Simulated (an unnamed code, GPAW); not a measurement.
# Optical spectrum of Au3IO (model structure), level by level, part 2 of 2

Settings are changed, step by step, from a base run on Au3IO (model structure). The structure is a model built here, which may or may not match a known phase. It was built so: All Ag replaced by Au and S replaced by O in the R3 structure of Ag3SI. The cell is first relaxed with the unnamed code.

GPAW 26.7.0; DFT, PBE, plane-wave PAW (GPAW data sets), scalar-relativistic, RPA, optical limit.

So far, electronic dielectric constant ε∞, mean over x, y and z (by symmetry where fewer were run): step 5 (dielectric function, RPA) 7.64.

**8. Bootstrap kernel with scissors of 0.5 eV**

The bootstrap kernel takes its long-range strength from the dielectric function itself, with no typed parameter.

This step: DFT, PBE, plane-wave PAW (GPAW data sets), scalar-relativistic, linear-response TDDFT with the bootstrap kernel, optical limit (GPAW 26.7.0).

File df.py:

```python
from gpaw.response.df import DielectricFunction

df = DielectricFunction('full.gpw', frequencies={'type': 'nonlinear', 'domega0': 0.03, 'omega2': 8},
                        ecut=30,
                        eta=0.05,
                        nbands=63,
                        eshift=0.5,
                        txt='df.txt')
for direction in ['x']:
    df.get_dielectric_function(xc='Bootstrap', direction=direction, filename=f'df_{direction}.csv')
```

Launch:

```bash
> OMP_NUM_THREADS=1 python df.py
```

Numbers of over 12 decimals in the logs are rounded to 6 here.

The program printed:

```text
Using integrator: PointIntegrator
NonLinearFrequencyDescriptor(from 0.000 to 45.181 eV, 452 points)
Nonperiodic BCs:  [False False False]
Using integrator: PointIntegrator
NonLinearFrequencyDescriptor(from 0.000 to 45.181 eV, 452 points)
Nonperiodic BCs:  [False False False]

Calculating chi0 body with:
    Ground state adapter containing:
    Number of spins: 1
    Number of kpoints: 216
    Number of irreducible kpoints: 32
    Number of completely occupied states: 23
    Number of partially occupied states: 23

    Linear response parametrization:
    q_c: [0.0, 0.0, 0.0]
[...]
Calculating chi0 optical extensions with:
    Ground state adapter containing:
    Number of spins: 1
    Number of kpoints: 216
    Number of irreducible kpoints: 32
    Number of completely occupied states: 23
    Number of partially occupied states: 23

    Linear response parametrization:
    Number of frequency points: 452
    Planewave cutoff: 30.0
    Number of bands: 63
    Number of planewaves: 45
    Broadening (eta): 0.05
Integrating chi0 head and wings.

Symmetries of q_c:
    Direct symmetries (Uq -> q): 6
    Indirect symmetries (TUq -> q): 6
In total 12 allowed symmetries.

32 groups of equivalent kpoints. 85.185185% reduction.

Integral kind: spectral function wings
```

This step gave:

| Property | Result |
| --- | --- |
| electronic dielectric constant ε∞ along x | 7.988 |

The Im ε has structure finer than the step of the table below, so its rows give means over 0.5 eV, whole bins alone (the curve runs from 0 to 19.9 eV). Peaks (eV: height): base run 1.95: 4.61, 2.36: 5.44, 3.14: 13.1, 3.89: 11.7, 4.52: 9.70, 6.33: 5.66; bootstrap kernel with scissors of 0.5 eV 2.43: 6.61, 2.86: 7.72, 3.59: 18.2, 4.38: 12.6.

The runs together. Im ε against photon energy; means over each step:

```csv
photon energy (eV),base run,bootstrap kernel with scissors of 0.5 eV
0.5,0.0310,0.0235
1.0,0.0856,0.0560
1.5,0.582,0.126
2.0,3.10,0.848
2.5,4.65,4.48
3.0,8.27,6.56
3.5,9.40,11.7
4.0,9.85,11.1
4.5,8.73,10.4
5.0,7.25,8.77
5.5,5.40,6.87
6.0,4.57,5.06
6.5,4.59,4.41
7.0,3.64,4.34
7.5,3.98,3.48
8.0,3.53,3.81
8.5,2.41,3.29
9.0,2.24,2.25
9.5,1.70,2.11
10.0,1.52,1.61
10.5,1.41,1.46
11.0,1.38,1.37
11.5,1.34,1.34
12.0,1.26,1.30
12.5,1.30,1.23
13.0,1.12,1.27
13.5,1.12,1.09
14.0,1.15,1.10
14.5,1.13,1.12
15.0,1.05,1.11
15.5,0.908,1.02
16.0,0.749,0.886
16.5,0.796,0.734
17.0,0.726,0.782
17.5,0.708,0.714
18.0,0.716,0.697
18.5,0.775,0.708
19.0,0.707,0.765
19.5,0.655,0.696
```

ε∞ along x goes from 7.95 to 7.99. Kernel and scissors change together here, so their effects are mixed.

**9. Long-range kernel, α = 0.5 with scissors of 1 eV**

The long-range kernel −α/q² adds an attraction of electron and hole with one typed parameter; it suits continuum excitons, not bound series.

This step: DFT, PBE, plane-wave PAW (GPAW data sets), scalar-relativistic, linear-response TDDFT with the long-range kernel, α = 0.5, optical limit (GPAW 26.7.0).

File df.py:

```python
from gpaw.response.df import DielectricFunction

df = DielectricFunction('full.gpw', frequencies={'type': 'nonlinear', 'domega0': 0.03, 'omega2': 8},
                        ecut=30,
                        eta=0.05,
                        nbands=63,
                        eshift=1,
                        txt='df.txt')
for direction in ['x']:
    df.get_dielectric_function(xc='LR0.5', direction=direction, filename=f'df_{direction}.csv')
```

Launch:

```bash
> OMP_NUM_THREADS=1 python df.py
```

The program printed:

```text
Using integrator: PointIntegrator
NonLinearFrequencyDescriptor(from 0.000 to 45.181 eV, 452 points)
Nonperiodic BCs:  [False False False]
Using integrator: PointIntegrator
NonLinearFrequencyDescriptor(from 0.000 to 45.181 eV, 452 points)
Nonperiodic BCs:  [False False False]

Calculating chi0 body with:
    Ground state adapter containing:
    Number of spins: 1
    Number of kpoints: 216
    Number of irreducible kpoints: 32
    Number of completely occupied states: 23
    Number of partially occupied states: 23

    Linear response parametrization:
    q_c: [0.0, 0.0, 0.0]
[...]
Calculating chi0 optical extensions with:
    Ground state adapter containing:
    Number of spins: 1
    Number of kpoints: 216
    Number of irreducible kpoints: 32
    Number of completely occupied states: 23
    Number of partially occupied states: 23

    Linear response parametrization:
    Number of frequency points: 452
    Planewave cutoff: 30.0
    Number of bands: 63
    Number of planewaves: 45
    Broadening (eta): 0.05
Integrating chi0 head and wings.

Symmetries of q_c:
    Direct symmetries (Uq -> q): 6
    Indirect symmetries (TUq -> q): 6
In total 12 allowed symmetries.

32 groups of equivalent kpoints. 85.185185% reduction.

Integral kind: spectral function wings
```

Numbers from this step:

| Quantity | Value |
| --- | --- |
| electronic dielectric constant ε∞ along x | 8.234 |

The Im ε has structure finer than the step of the table below, so its rows give means over 1 eV, whole bins alone (the curve runs from 0 to 19.9 eV). Peaks (eV: height): base run 1.9: 4.61, 2.4: 5.44, 3.1: 13.1, 3.9: 11.7, 4.5: 9.70, 6.3: 5.66; long-range kernel, α = 0.5 with scissors of 1 eV 2.9: 10.4, 3.3: 12.4, 4.1: 23.5.

The runs together. The Im ε by photon energy; means over each step:

```csv
photon energy (eV),base run,"long-range kernel, α = 0.5 with scissors of 1 eV"
1,0.116,0.0481
2,2.95,0.267
3,7.57,6.87
4,9.48,13.7
5,7.28,10.2
6,4.83,6.20
7,3.83,4.27
8,3.39,3.41
9,2.16,2.89
10,1.49,1.88
11,1.39,1.35
12,1.30,1.30
13,1.14,1.23
14,1.15,1.08
15,1.04,1.09
16,0.790,0.984
17,0.736,0.753
18,0.737,0.707
19,0.708,0.714
```

ε∞ along x goes from 7.95 to 8.23. Kernel and scissors change together here, so their effects are mixed.

**10. Coarser mesh, 4×4×4**

The spectrum is a sum over the zone, so the mesh is the first thing to converge.

This step: DFT, PBE, plane-wave PAW (GPAW data sets), scalar-relativistic, bands at fixed density (GPAW 26.7.0).

File nscf.py:

```python
from ase.dft.bandgap import bandgap
from gpaw import GPAW, FermiDirac

calc = GPAW('gs.gpw').fixed_density(kpts={'size': (4, 4, 4), 'gamma': True}, nbands=69, convergence={'bands': 63},
                                    occupations=FermiDirac(0.001), txt='nscf.txt')
print('gap (eV)', bandgap(calc, output=None)[0])
print('direct gap (eV)', bandgap(calc, direct=True, output=None)[0])
print('top band over the Fermi level (eV)', min(calc.get_eigenvalues(kpt=k)[62] for k in range(len(calc.get_ibz_k_points()))) - calc.get_fermi_level())
calc.write('full.gpw', mode='all')
```

Launch:

```bash
> OMP_NUM_THREADS=1 python nscf.py
```

The program printed:

```text
Diagonalizing LCAO Hamiltonian
Converting LCAO to pw mode
convergence criteria:
- Maximum integral of absolute [eigenst]ate change: 4e-08 eV^2 / valence electron
maximum number of iterations: 150

SCF iterations
|iter     |      energy | eigst |  dens |
|iter:   1||             | +3.13 |       |
|iter:   2||             | +1.93 |       |
|iter:   3||             | +0.79 |       |
[...]
|iter:  14||             | -6.67 |       |
|iter:  15||             | -7.28 |       |
|iter:  16||             | -7.59c|       |
SCF steps: 16
  __  _  _
 | _ |_)|_||  |
 |__||  | ||/\| - 26.7.0

Versions:
  Python: 3.12.14
  ASE:    3.29.0
  Numpy:  2.5.5
  Scipy:  1.18.1
  Libxc:  7.0.0

Input parameters:
  mode=PW(ecut=400.0),
  convergence={'bands': 63},
  gpts=array([24, 24, 24]),
  kpts=MonkhorstPack(size=(4, 4, 4), gamma=True),
  maxiter=150,
  nbands=69,
  occupations=Occupations(name='fermi-dirac', width=0.001, fixmagmom=False),
  parallel={},
  xc=XC(name='PBE')

--- standard output ---
gap (eV) 1.301823
direct gap (eV) 1.362192
top band over the Fermi level (eV) 24.696648
```

Against step 4 (now k-mesh 4×4×4), the gap on the k-mesh stays at 1.30 eV.

**11. Dielectric function on the coarser mesh, 4×4×4**

This step: DFT, PBE, plane-wave PAW (GPAW data sets), scalar-relativistic, RPA, optical limit (GPAW 26.7.0).

File df.py:

```python
from gpaw.response.df import DielectricFunction

df = DielectricFunction('full.gpw', frequencies={'type': 'nonlinear', 'domega0': 0.03, 'omega2': 8},
                        ecut=30,
                        eta=0.05,
                        nbands=63,
                        txt='df.txt')
for direction in ['x']:
    df.get_dielectric_function(xc='RPA', direction=direction, filename=f'df_{direction}.csv')
```

Launch:

```bash
> OMP_NUM_THREADS=1 python df.py
```

The program printed:

```text
Using integrator: PointIntegrator
NonLinearFrequencyDescriptor(from 0.000 to 44.519 eV, 450 points)
Nonperiodic BCs:  [False False False]
Using integrator: PointIntegrator
NonLinearFrequencyDescriptor(from 0.000 to 44.519 eV, 450 points)
Nonperiodic BCs:  [False False False]

Calculating chi0 body with:
    Ground state adapter containing:
    Number of spins: 1
    Number of kpoints: 64
    Number of irreducible kpoints: 13
    Number of completely occupied states: 23
    Number of partially occupied states: 23

    Linear response parametrization:
    q_c: [0.0, 0.0, 0.0]
[...]
Calculating chi0 optical extensions with:
    Ground state adapter containing:
    Number of spins: 1
    Number of kpoints: 64
    Number of irreducible kpoints: 13
    Number of completely occupied states: 23
    Number of partially occupied states: 23

    Linear response parametrization:
    Number of frequency points: 450
    Planewave cutoff: 30.0
    Number of bands: 63
    Number of planewaves: 45
    Broadening (eta): 0.05
Integrating chi0 head and wings.

Symmetries of q_c:
    Direct symmetries (Uq -> q): 6
    Indirect symmetries (TUq -> q): 6
In total 12 allowed symmetries.

13 groups of equivalent kpoints. 79.6875% reduction.

Integral kind: spectral function wings
```

Read-outs, printed or worked out from the files:

| Item | Value |
| --- | --- |
| electronic dielectric constant ε∞ along x | 7.947 |

The sum runs over mesh points 0.32 Å⁻¹ apart with no interpolation, so peaks are partly noise of the mesh, and static values can be far off.

The Im ε has structure finer than the step of the table below, so its rows give means over 0.5 eV, whole bins alone (the curve runs from 0 to 19.9 eV). Peaks (eV: height): base run 1.95: 4.61, 2.36: 5.44, 3.14: 13.1, 3.89: 11.7, 4.52: 9.70, 6.33: 5.66; dielectric function on the coarser mesh, 4×4×4 2.32: 12.3, 3.18: 11.3, 4.02: 11.7, 4.52: 11.2, 6.12: 5.87, 6.71: 6.11.

The runs together. Im ε against photon energy; means over each step:

```csv
photon energy (eV),base run,"dielectric function on the coarser mesh, 4×4×4"
0.5,0.0310,0.0311
1.0,0.0856,0.0872
1.5,0.582,0.761
2.0,3.10,2.69
2.5,4.65,5.24
3.0,8.27,7.79
3.5,9.40,9.04
4.0,9.85,10.4
4.5,8.73,9.21
5.0,7.25,6.63
5.5,5.40,4.92
6.0,4.57,4.97
6.5,4.59,4.57
7.0,3.64,3.94
7.5,3.98,3.96
8.0,3.53,3.33
8.5,2.41,2.47
9.0,2.24,2.13
9.5,1.70,1.73
10.0,1.52,1.58
10.5,1.41,1.33
11.0,1.38,1.44
11.5,1.34,1.24
12.0,1.26,1.32
12.5,1.30,1.45
13.0,1.12,1.07
13.5,1.12,1.15
14.0,1.15,1.10
14.5,1.13,1.01
15.0,1.05,0.925
15.5,0.908,0.941
16.0,0.749,0.922
16.5,0.796,0.864
17.0,0.726,0.758
17.5,0.708,0.671
18.0,0.716,0.703
18.5,0.775,0.727
19.0,0.707,0.649
19.5,0.655,0.625
```

ε∞ along x stays at 7.95.

**12. Result**

Missteps, static runs and runs along another axis are left out of this table.

The series side by side:

```csv
no.,run,electronic dielectric constant ε∞ along x
1,"dielectric function, RPA",7.948
2,ALDA kernel,8.152
3,bootstrap kernel with scissors of 0.5 eV,7.988
4,"long-range kernel, α = 0.5 with scissors of 1 eV",8.234
5,"dielectric function on the coarser mesh, 4×4×4",7.947
```

**13. Outcome**

```yaml
electronic_dielectric_constant_eps_infinity_mean_over_x_y_and_z_by_symmetry_where_fewer_were_run_rpa: 7.64
```

In words: ε∞ moves most in “long-range kernel, α = 0.5 with scissors of 1 eV, E ∥ x” (+4 %), “ALDA kernel, E ∥ x” (+3 %) and “local-field cutoff, 130 eV, E ∥ z” (-2 %). It changes by under 1 % in “bootstrap kernel with scissors of 0.5 eV, E ∥ x” and “dielectric function on the coarser mesh, 4×4×4, E ∥ x”. On the mesh the gap is 1.30 eV and the least direct gap 1.36 eV, so on this mesh the band edges lie at different points. Across the runs of step 12 the electronic dielectric constant ε∞ along x runs from 7.95 (dielectric function on the coarser mesh, 4×4×4) to 8.23 (long-range kernel, α = 0.5 with scissors of 1 eV). In the base spectrum excitons and phonon-assisted transitions are missing; PBE gaps are as a rule too small, which pulls the onset down and ε∞ up. Long-range and bootstrap kernels model the attraction of electron and hole only roughly. Spin-orbit coupling is left out although heavy atoms are present. The cell grew by 37 % in the relaxation, which can come from the guessed start or, where layers or molecules are weakly bound, from the missing dispersion term; a larger cell lowers ε. In this version of GPAW the matrix elements of the optical limit are incomplete, which can lower ε − 1 by up to a tenth where first-row anions or d states rule, and shift it by more in d metals. In the base run the sum runs over mesh points 0.21 Å⁻¹ apart with no interpolation, so peaks are partly noise of the mesh and static values carry its error. Besides steps told in other documents, this task had 1 run with a known fault of program or setting; those not told in a step above aren't shown.

[Machine, clock and banner lines and Python warnings are left out of the logs.]

[Logs are printed without paths, hosts, clocks, repeated set-up lines and the standing remarks that a program may print on its own settings, such as how far it seeks lower states.]

[Hosts, paths, dates, database ids (printed as entryN), source tags and the programs' standing remarks are cut or masked in the printed files.]
